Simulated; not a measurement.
## Screening in ZnGeN2 (Pna2_1)

Wanted: ε∞ of ZnGeN2 (Pna2_1) from perturbation theory, a sum over states and the RPA step of G0W0, with cost.

Program: an electronic-structure code. Level of theory: linear response on LDA, plane waves, PAW. Results are calculated unless marked as measured.

## 1. Starting point

The structure is orthorhombic, space group Pna2_1 (No. 33). The conventional cell has a = 5.454 Å, b = 6.441 Å, c = 5.194 Å, α = 90.00°, β = 90.00°, γ = 90.00°. Zn has 4 N at 2.03 to 2.05 Å nearest. Nearest to Ge lie 4 N at 1.86 to 1.87 Å. Nearest to N lie 2 Ge at 1.86 to 1.87 Å and 2 Zn at 2.03 to 2.04 Å. Nearest to N lie 2 Ge at 1.87 Å and 2 Zn at 2.04 to 2.05 Å. Farther neighbours and most contacts between anions are not listed.

As a file:

```
Zn Ge N
1.0
     5.45400    0.00000    0.00000
     0.00000    6.44100    0.00000
     0.00000    0.00000    5.19400
Zn Ge N
4 4 8
Direct
  0.08435 0.62488 0.99947
  0.91565 0.37512 0.49947
  0.41565 0.12488 0.49947
  0.58435 0.87512 0.99947
  0.07710 0.12543 0.99979
  0.92290 0.87457 0.49979
  0.42290 0.62543 0.49979
  0.57710 0.37457 0.99979
  0.06674 0.11095 0.35974
  0.93326 0.88905 0.85974
  0.43326 0.61095 0.85974
  0.56674 0.38905 0.35974
  0.09677 0.63938 0.39100
  0.90323 0.36062 0.89100
  0.40323 0.13938 0.89100
  0.59677 0.86062 0.39100
```

Geometry: measured cell, ions relaxed with LDA. The runs that relaxed it are not among those shown.

## 2. Response to a homogeneous field

The response to a uniform field gives ε∞, a yardstick for the screening that GW builds on its mesh.

This step: dielectric response by perturbation theory, LDA, plane waves, PAW; PAW set soft_1.

input.yaml reads:

```yaml
crystal:
  lattice:
    - [5.454, 0.0, 0.0]
    - [0.0, 6.441, 0.0]
    - [0.0, 0.0, 5.194]
  atoms:
    - { symbol: Zn, position: [0.0843486068, 0.6248769667, -0.0005275035] }
    - { symbol: Zn, position: [0.9156513932, 0.3751230333, 0.4994724965] }
    - { symbol: Zn, position: [0.4156513932, 0.1248769667, 0.4994724965] }
    - { symbol: Zn, position: [0.5843486068, 0.8751230333, -0.0005275035] }
    - { symbol: Ge, position: [0.0770975227, 0.1254331051, -0.0002109322] }
    - { symbol: Ge, position: [0.9229024773, 0.8745668949, 0.4997890678] }
    - { symbol: Ge, position: [0.4229024773, 0.6254331051, 0.4997890678] }
    - { symbol: Ge, position: [0.5770975227, 0.3745668949, -0.0002109322] }
    - { symbol: "N", position: [0.0667369332, 0.1109544762, 0.3597355491] }
    - { symbol: "N", position: [0.9332630668, 0.8890455238, 0.8597355491] }
    - { symbol: "N", position: [0.4332630668, 0.6109544762, 0.8597355491] }
    - { symbol: "N", position: [0.5667369332, 0.3890455238, 0.3597355491] }
    - { symbol: "N", position: [0.0967660613, 0.6393794508, 0.3910028866] }
    - { symbol: "N", position: [0.9032339387, 0.3606205492, 0.8910028866] }
    - { symbol: "N", position: [0.4032339387, 0.1393794508, 0.8910028866] }
    - { symbol: "N", position: [0.5967660613, 0.8606205492, 0.3910028866] }
kpoints:
  mp_grid: { grid: [4, 4, 4] }
hamiltonian:
  xc: lda
  pseudopotentials: { kind: paw, paw: { folder: soft_1 }, xc_functional: pbe }
scf:
  occupations: { method: fixed }
dielectric: {}
```

Started as:

```
dft run input.yaml --threads 3 --pin off --max-ram 92160MiB --backend cuda --events-out ev --progress --plain --runs-dir out --devices 1 --max-vram 13GiB
```

Numbers of over 12 decimals in the logs are rounded to 6 here.

Log:

```text
GPUs: using 1 of 1 available (devices: 1).
Engine: dft, x86_64-unknown-linux-gnu
Pseudopotentials: kind: paw
Pseudopotential: Zn, paw, valence charge 12, recommended cutoff 420 eV (normal), soft_1/Zn.paw
Pseudopotential: Ge, paw, valence charge 14, recommended cutoff 420 eV (normal), soft_1/Ge.paw
Pseudopotential: N, paw, valence charge 5, recommended cutoff 420 eV (normal), soft_1/N.paw
Functional definition: SPW92
  exchange = slater_x
  correlation = pw_c
device memory: the entry about to start is reckoned to put 4.6 GiB on a device that reports 42.0 GiB free (of which the cap on the GPU budget leaves the run 13.0 GiB)
GPU FFT provider: cuFFT
GPU libraries: cuBLAS 13.8.2, cuFFT 12.4.0, cuSOLVER 12.3.4
Crystal: 16 atoms, lattice volume = 182.461 Å³
Basis set: ecut = 420 eV, 3603 PW (Γ), exchange–correlation on 80×96×72 points (8 copies of the dense FFT grid, shifted against one another)
Bands: 88, of which v1, the nominal top of the filled ones, is band 72 counted from 1 (71 counted from 0)
Symmetry: 4 space group operations
k-points: 36 of 64 (irreducible under 1 space group operation, time reversal used)
Non-local potential: Zn, projectors of the file, l = 0: 2, l = 1: 2, l = 2: 3, l = 3: 1
Non-local potential: Ge, projectors of the file, l = 0: 2, l = 1: 2, l = 2: 3, l = 3: 1
Non-local potential: N, projectors of the file, l = 0: 2, l = 1: 2, l = 2: 1
PAW form: soft (Blöchl's): semilocal exchange-correlation on the pseudo side does not see the compensation charge
PAW frozen core: Zn, regenerated for the run's functional, and the local potential with it (the file was generated under x = pbe(κ = 0.804, μ = 0.219515), c = pbe(β = 0.066725))
PAW frozen core: Ge, regenerated for the run's functional, and the local potential with it (the file was generated under x = pbe(κ = 0.804, μ = 0.219515), c = pbe(β = 0.066725))
PAW frozen core: N, regenerated for the run's functional, and the local potential with it (the file was generated under x = pbe(κ = 0.804, μ = 0.219515), c = pbe(β = 0.066725))
PAW one-centre angular grid: Zn, 590 points (default); XC on 64 Gauss nodes
PAW one-centre angular grid: Ge, 590 points (default); XC on 64 Gauss nodes
PAW one-centre angular grid: N, 110 points (default); XC on 64 Gauss nodes
Initial density: superposition of atomic densities (chi_scale 0.1, normalization cell, long waves kept (reshape's long-wave potential 0.03 eV rms))
Initial wavefunctions: pseudopotential atomic-orbital guess
GPU buffer pool allocated for 69120 grid points (all kernels)
GPU transforms: local potential and band sums: pruned to the plane-wave sphere, on 40×45×36
Functional: x = slater, c = lda
SCF iter   1: F=—  HF=-32848.919800 eV  |F-HF|=—  |Δ(HF+E_count)|=         —  Δρ=9.71e-2  dr2=1.64e1  ethr=3.10e-3  ⟨swp⟩=4.6  Hψ=11022  notcnv=0  defer=456
preconditioner: auto → Resta (q_TF=auto, 2.623 Å⁻¹)  ε∞=4.6  [insulator: Δε(μ)=2.630 eV  Ē_g=17.501 eV  n_scr=60 (ndim 8)  ℏωp=33.0 eV  f_vac=0.000  ε∞_Penn≈4.6]
SCF iter   2: F=—  HF=-32844.505404 eV  |F-HF|=—  |Δ(HF+E_count)|=    4.41e0  Δρ=3.58e-2  dr2=1.40e0  ethr=3.10e-3  ⟨swp⟩=2.6  Hψ=5770  notcnv=0  defer=467
SCF iter   3: F=—  HF=-32844.135527 eV  |F-HF|=—  |Δ(HF+E_count)|=   3.70e-1  Δρ=1.82e-2  dr2=4.28e-1  ethr=9.73e-4  ⟨swp⟩=2.0  Hψ=4997  notcnv=0  defer=498
SCF iter   4: F=—  HF=-32844.068787 eV  |F-HF|=—  |Δ(HF+E_count)|=   6.67e-2  Δρ=1.07e-2  dr2=1.09e-1  ethr=2.97e-4  ⟨swp⟩=2.0  Hψ=4392  notcnv=0  defer=498
SCF iter   5: F=—  HF=-32844.036484 eV  |F-HF|=—  |Δ(HF+E_count)|=   3.23e-2  Δρ=2.41e-3  dr2=7.11e-3  ethr=7.56e-5  ⟨swp⟩=2.0  Hψ=5233  notcnv=0  defer=492
SCF iter   6: F=—  HF=-32844.037521 eV  |F-HF|=—  |Δ(HF+E_count)|=   1.04e-3  Δρ=7.63e-4  dr2=6.11e-4  ethr=4.94e-6  ⟨swp⟩=2.0  Hψ=5501  notcnv=0  defer=502
SCF iter   7: F=—  HF=-32844.036975 eV  |F-HF|=—  |Δ(HF+E_count)|=   5.46e-4  Δρ=2.75e-4  dr2=8.42e-5  ethr=4.24e-7  ⟨swp⟩=2.0  Hψ=5475  notcnv=0  defer=502
SCF iter   8: F=—  HF=-32844.036716 eV  |F-HF|=—  |Δ(HF+E_count)|=   2.59e-4  Δρ=7.83e-5  dr2=8.30e-6  ethr=5.85e-8  ⟨swp⟩=2.0  Hψ=5166  notcnv=0  defer=335
SCF iter   9: F=—  HF=-32844.037015 eV  |F-HF|=—  |Δ(HF+E_count)|=   2.99e-4  Δρ=2.23e-5  dr2=4.99e-7  ethr=5.77e-9  ⟨swp⟩=2.0  Hψ=4349  notcnv=0  defer=335
SCF iter  10: F=—  HF=-32844.037015 eV  |F-HF|=—  |Δ(HF+E_count)|=   1.83e-7  Δρ=1.08e-5  dr2=2.18e-7  ethr=3.46e-10  ⟨swp⟩=2.0  Hψ=4633  notcnv=0  defer=335
SCF iter  11: F=—  HF=-32844.037015 eV  |F-HF|=—  |Δ(HF+E_count)|=   4.17e-8  Δρ=2.99e-6  dr2=1.54e-8  ethr=1.52e-10  ⟨swp⟩=2.0  Hψ=4624  notcnv=0  defer=335
SCF iter  12: F=—  HF=-32844.037015 eV  |F-HF|=—  |Δ(HF+E_count)|=   2.60e-9  Δρ=7.33e-7  dr2=9.47e-10  ethr=1.07e-11  ⟨swp⟩=2.1  Hψ=4385  notcnv=0  defer=335
SCF iter  13: F=-32844.037015 eV  HF=-32844.037015 eV  |F-HF|=6.55e-11  |Δ(HF+E_count)|=  1.46e-10  Δρ=2.51e-7  dr2=9.54e-11  ethr=1.00e-12  ⟨swp⟩=10.3  Hψ=14391  notcnv=0
SCF 1 converged in 13 iterations: F = -32844.037015 eV  dr2 = 9.54e-11
  greatest PAW one-centre occupation: 0.999 electrons in one spin orbital (limit 2), on the Ge atom at site 6 (counted from 0), in its partial waves of l = 2
the response reads at least the filled bands of the reference SCF and the lowest empty band at each k-point, and that SCF's band table does not vouch for those bands. The notice of the band table in this run's record says why
device memory: the entry about to start is reckoned to put 0.1 GiB (of the 0.3 GiB reckoned in all, the device holds 0.2 GiB already) on a device that reports 52.8 GiB free (of which the cap on the GPU budget leaves the run 12.8 GiB)
device memory: the entry about to start is reckoned to put 3.3 GiB (of the 3.5 GiB reckoned in all, the device holds 0.2 GiB already) on a device that reports 52.7 GiB free (of which the cap on the GPU budget leaves the run 12.8 GiB)
DFPT response loops at Γ: preconditioner auto → Resta (q_TF=auto, 2.623 Å⁻¹)  ε∞=5.7 (no band partly filled); β = 1.00, the filter's whole step (`scf.mixing.beta` (0.50) is not read by the response loops at its default; to damp them type it under 1.00, their step now; it binds the ground state too); Broyden in place of MSR1
── the response to a field inside a basis, on 12×10×12 k-points: an SCF that follows is theirs, and a resumed run solves both again ──
device memory: the entry about to start is reckoned to put 1.9 GiB on a device that reports 46.8 GiB free (of which the cap on the GPU budget leaves the run 12.8 GiB)
GPU FFT provider: cuFFT
GPU libraries: cuBLAS 13.8.2, cuFFT 12.4.0, cuSOLVER 12.3.4
Bands: 73, of which v1, the nominal top of the filled ones, is band 72 counted from 1 (71 counted from 0)
k-points: 180 of 1440 (time reversal used)
Initial density: handed on by an earlier stage of this run
Initial wavefunctions: pseudopotential atomic-orbital guess (no wavefunctions were taken with the density)
GPU buffer pool allocated for 69120 grid points (all kernels)
GPU transforms: band sums: pruned to the plane-wave sphere, on 40×45×36
Eigensolver: Dense (180 Hₖ)
SCF iter   1: F=—  HF=-32843.827502 eV  |F-HF|=—  |Δ(HF+E_count)|=         —  Δρ=6.40e-4  dr2=1.76e-4  ethr=1.00e-1
preconditioner: auto → Resta (q_TF=auto, 2.623 Å⁻¹)  ε∞=6.0  [insulator: Δε(μ)=2.007 eV  Ē_g=14.689 eV  n_scr=60 (ndim 8)  ℏωp=33.0 eV  f_vac=0.006  ε∞_Penn≈6.0]
SCF iter   2: F=—  HF=-32843.827505 eV  |F-HF|=—  |Δ(HF+E_count)|=   2.88e-6  Δρ=4.40e-4  dr2=1.25e-4  ethr=1.22e-7
SCF iter   3: F=—  HF=-32843.827517 eV  |F-HF|=—  |Δ(HF+E_count)|=   1.14e-5  Δρ=1.97e-4  dr2=2.77e-5  ethr=8.71e-8
SCF iter   4: F=—  HF=-32843.827494 eV  |F-HF|=—  |Δ(HF+E_count)|=   2.22e-5  Δρ=2.19e-5  dr2=6.01e-7  ethr=1.93e-8
SCF iter   5: F=—  HF=-32843.827495 eV  |F-HF|=—  |Δ(HF+E_count)|=   3.07e-7  Δρ=1.45e-5  dr2=1.23e-7  ethr=4.18e-10
SCF iter   6: F=-32843.827495 eV  HF=-32843.827495 eV  |F-HF|=6.07e-9  |Δ(HF+E_count)|=   9.51e-8  Δρ=3.11e-6  dr2=1.36e-8  ethr=8.53e-11
SCF 1 converged in 6 iterations: F = -32843.827495 eV  dr2 = 1.36e-8
  greatest PAW one-centre occupation: 0.999 electrons in one spin orbital (limit 2), on the Ge atom at site 5 (counted from 0), in its partial waves of l = 2
device memory: the entry about to start is reckoned to put 0.1 GiB (of the 1.5 GiB reckoned in all, the device holds 1.4 GiB already) on a device that reports 34.6 GiB free (of which the cap on the GPU budget leaves the run 11.6 GiB)
device memory: the entry about to start is reckoned to put 10.9 GiB (of the 10.9 GiB reckoned in all, the device holds 0.1 GiB already) on a device that reports 47.7 GiB free (of which the cap on the GPU budget leaves the run 12.6 GiB)
DFPT response loops at Γ: preconditioner auto → Resta (q_TF=auto, 2.623 Å⁻¹)  ε∞=5.5 (no band partly filled); β = 1.00, the filter's whole step (`scf.mixing.beta` (0.50) is not read by the response loops at its default; to damp them type it under 1.00, their step now; it binds the ground state too); Broyden in place of MSR1
SCF converged after 13 iterations
Free energy (F): -32844.037015 eV
Harris-Foulkes:  -32844.037015 eV  (|F-HF|=6.55e-11)
Internal energy: -32844.037015 eV  (E = F + TS)
E sigma→0 (E₀):  -32844.037015 eV
Fermi energy:    9.334763 eV
--- Per-component energies (eV) ---
  E_band       = -220.253344
  E_kinetic    = 1990.436863
  E_local      = -16624.274813  (includes V_loc(G=0)·N_el)
  E_nonlocal   = 4491.625147
  E_hartree    = 7034.985216
  E_xc         = -1062.738401
  E_vxc        = -1063.733085  (∫ρ·V_xc dr)
  E_paw        = -16015.334504  (= ΣΔE_a)
  E_vpaw       = -3084.283808  (= ΣTr[D̂ρ^β])
  E_aug_tail   = 0.005716  (compensation charges beyond the density's cutoff)
  E_ewald      = -12673.244471
  E_core_change = 14.502232  (= ΣΔE_core)
  E_smearing   = -0.000000  (= −TS)
  E_closure    = 0.000000  (closes the sum)
  Σ components = -32844.037015   (vs F -32844.037015, Δ=0.00e0)
--- Band table (eV; the first three rows and the last of 36) ---
  k-point 0: bands = [... 68 lower, 8.8103, 9.2400, 9.2648, 9.3348, 11.1726, 13.4376, 14.2075, 14.4778, ... 12 higher]
  k-point 1: bands = [... 68 lower, 8.7908, 8.8227, 9.1211, 9.2110, 12.2863, 13.3613, 13.4595, 14.1900, ... 12 higher]
  k-point 2: bands = [... 68 lower, 8.8832, 8.8832, 8.9618, 8.9618, 13.2543, 13.2543, 13.5623, 13.5623, ... 12 higher]
  k-point 35: bands = [... 68 lower, 8.3364, 8.3364, 8.4954, 8.4954, 14.0925, 14.0925, 14.3600, 14.3600, ... 12 higher]
--- Dielectric response (ions clamped): 3 representative field directions + reference, inside a basis on a mesh of 1440 k-points (Σ response iterations 21) ---
  ε∞ (high-frequency dielectric tensor):
        6.001910     0.000000     0.000000
        0.000000     5.956329     0.000000
        0.000000     0.000000     6.104853
  Born effective charges Z* (e; rows j = field, columns β = displacement):
    site 0:
         1.86367    0.09911    0.00141
         0.01486    1.98990    0.06854
        -0.05945   -0.03035    2.03589
    site 1:
         1.86367    0.09911   -0.00141
         0.01486    1.98990   -0.06854
         0.05945    0.03035    2.03589
    site 2:
         1.86367   -0.09911   -0.00141
        -0.01486    1.98990    0.06854
         0.05945   -0.03035    2.03589
    site 3:
         1.86367   -0.09911    0.00141
        -0.01486    1.98990   -0.06854
        -0.05945    0.03035    2.03589
    site 4:
         3.22451   -0.16868   -0.02299
         0.12308    3.06296   -0.19462
         0.09527    0.12560    3.26422
    site 5:
         3.22451   -0.16868    0.02299
         0.12308    3.06296    0.19462
        -0.09527   -0.12560    3.26422
    site 6:
         3.22451    0.16868    0.02299
        -0.12308    3.06296   -0.19462
        -0.09527    0.12560    3.26422
    site 7:
         3.22451    0.16868   -0.02299
        -0.12308    3.06296    0.19462
         0.09527   -0.12560    3.26422
    site 8:
        -2.23026   -0.06362    0.10059
        -0.21735   -2.54165    0.29649
         0.10534    0.28748   -2.93943
    site 9:
        -2.23026   -0.06362   -0.10059
        -0.21735   -2.54165   -0.29649
        -0.10534   -0.28748   -2.93943
    site 10:
        -2.23026    0.06362   -0.10059
         0.21735   -2.54165    0.29649
        -0.10534    0.28748   -2.93943
    site 11:
        -2.23026    0.06362    0.10059
         0.21735   -2.54165   -0.29649
         0.10534   -0.28748   -2.93943
    site 12:
        -2.85792    0.24411   -0.06457
         0.33120   -2.51120   -0.11895
        -0.04370   -0.08908   -2.36068
    site 13:
        -2.85792    0.24411    0.06457
         0.33120   -2.51120    0.11895
         0.04370    0.08908   -2.36068
    site 14:
        -2.85792   -0.24411    0.06457
        -0.33120   -2.51120   -0.11895
         0.04370   -0.08908   -2.36068
    site 15:
        -2.85792   -0.24411   -0.06457
        -0.33120   -2.51120    0.11895
        -0.04370    0.08908   -2.36068
  Z* charge neutrality: 1.806e-2 e pre-enforcement
  solved inside a basis spanned on kpoints, on 12×10×12 k-points, taken by the longest dipole's decay: ε∞ is read to err by 1.8e-2, Z* by 8.9e-2 e (field_mesh: kpoints solves on kpoints); Z* is corrected for what the basis lacks
```

It took 2.6 min on 1 × NVIDIA H100 80GB HBM3 (shared by 6 runs) with 3 threads of AMD EPYC 7R13 (Zen 3), shared host; peak memory 12 GiB; 5 min of CPU time.

Numbers from this step:

* stated error of ε∞: 0.018

One over ε∞ averages 0.17, under the quarter of exact exchange in PBE0, which by this rule of thumb may open the gap too far.

High-frequency dielectric tensor:

```
6.00 0.00 0.00
0.00 5.96 0.00
0.00 0.00 6.10
```

Born effective charge (e), principal values of the symmetric part by kind of site:

```csv
atom,atoms with these values,low,middle,high,mean
Zn1,4,1.84,2.01,2.04,1.96
Ge5,4,3.06,3.20,3.29,3.18
N9,4,-3.12,-2.41,-2.18,-2.57
N13,4,-3.02,-2.47,-2.24,-2.58
```

In full for Ge5:

```
 3.22 -0.17 -0.02
 0.12  3.06 -0.19
 0.10  0.13  3.26
```

[end of part 1 of 2]

[Paths, hosts, dates, memory and timing lines, banners, echoed tables and standing remarks are left out of the program output.]

[Logs are printed without paths, hosts, clocks, repeated set-up lines and the standing remarks that a program may print on its own settings, such as how far it seeks lower states.]

[Runs of the session that timed out or met a known fault of the program may be left out.]

[Cells called generated may have been cut or substituted from an entry of the Crystallography Open Database or the Materials Project.]

[Hosts, paths, dates, database ids (printed as entryN), source tags and the programs' standing remarks are cut or masked in the printed files.]
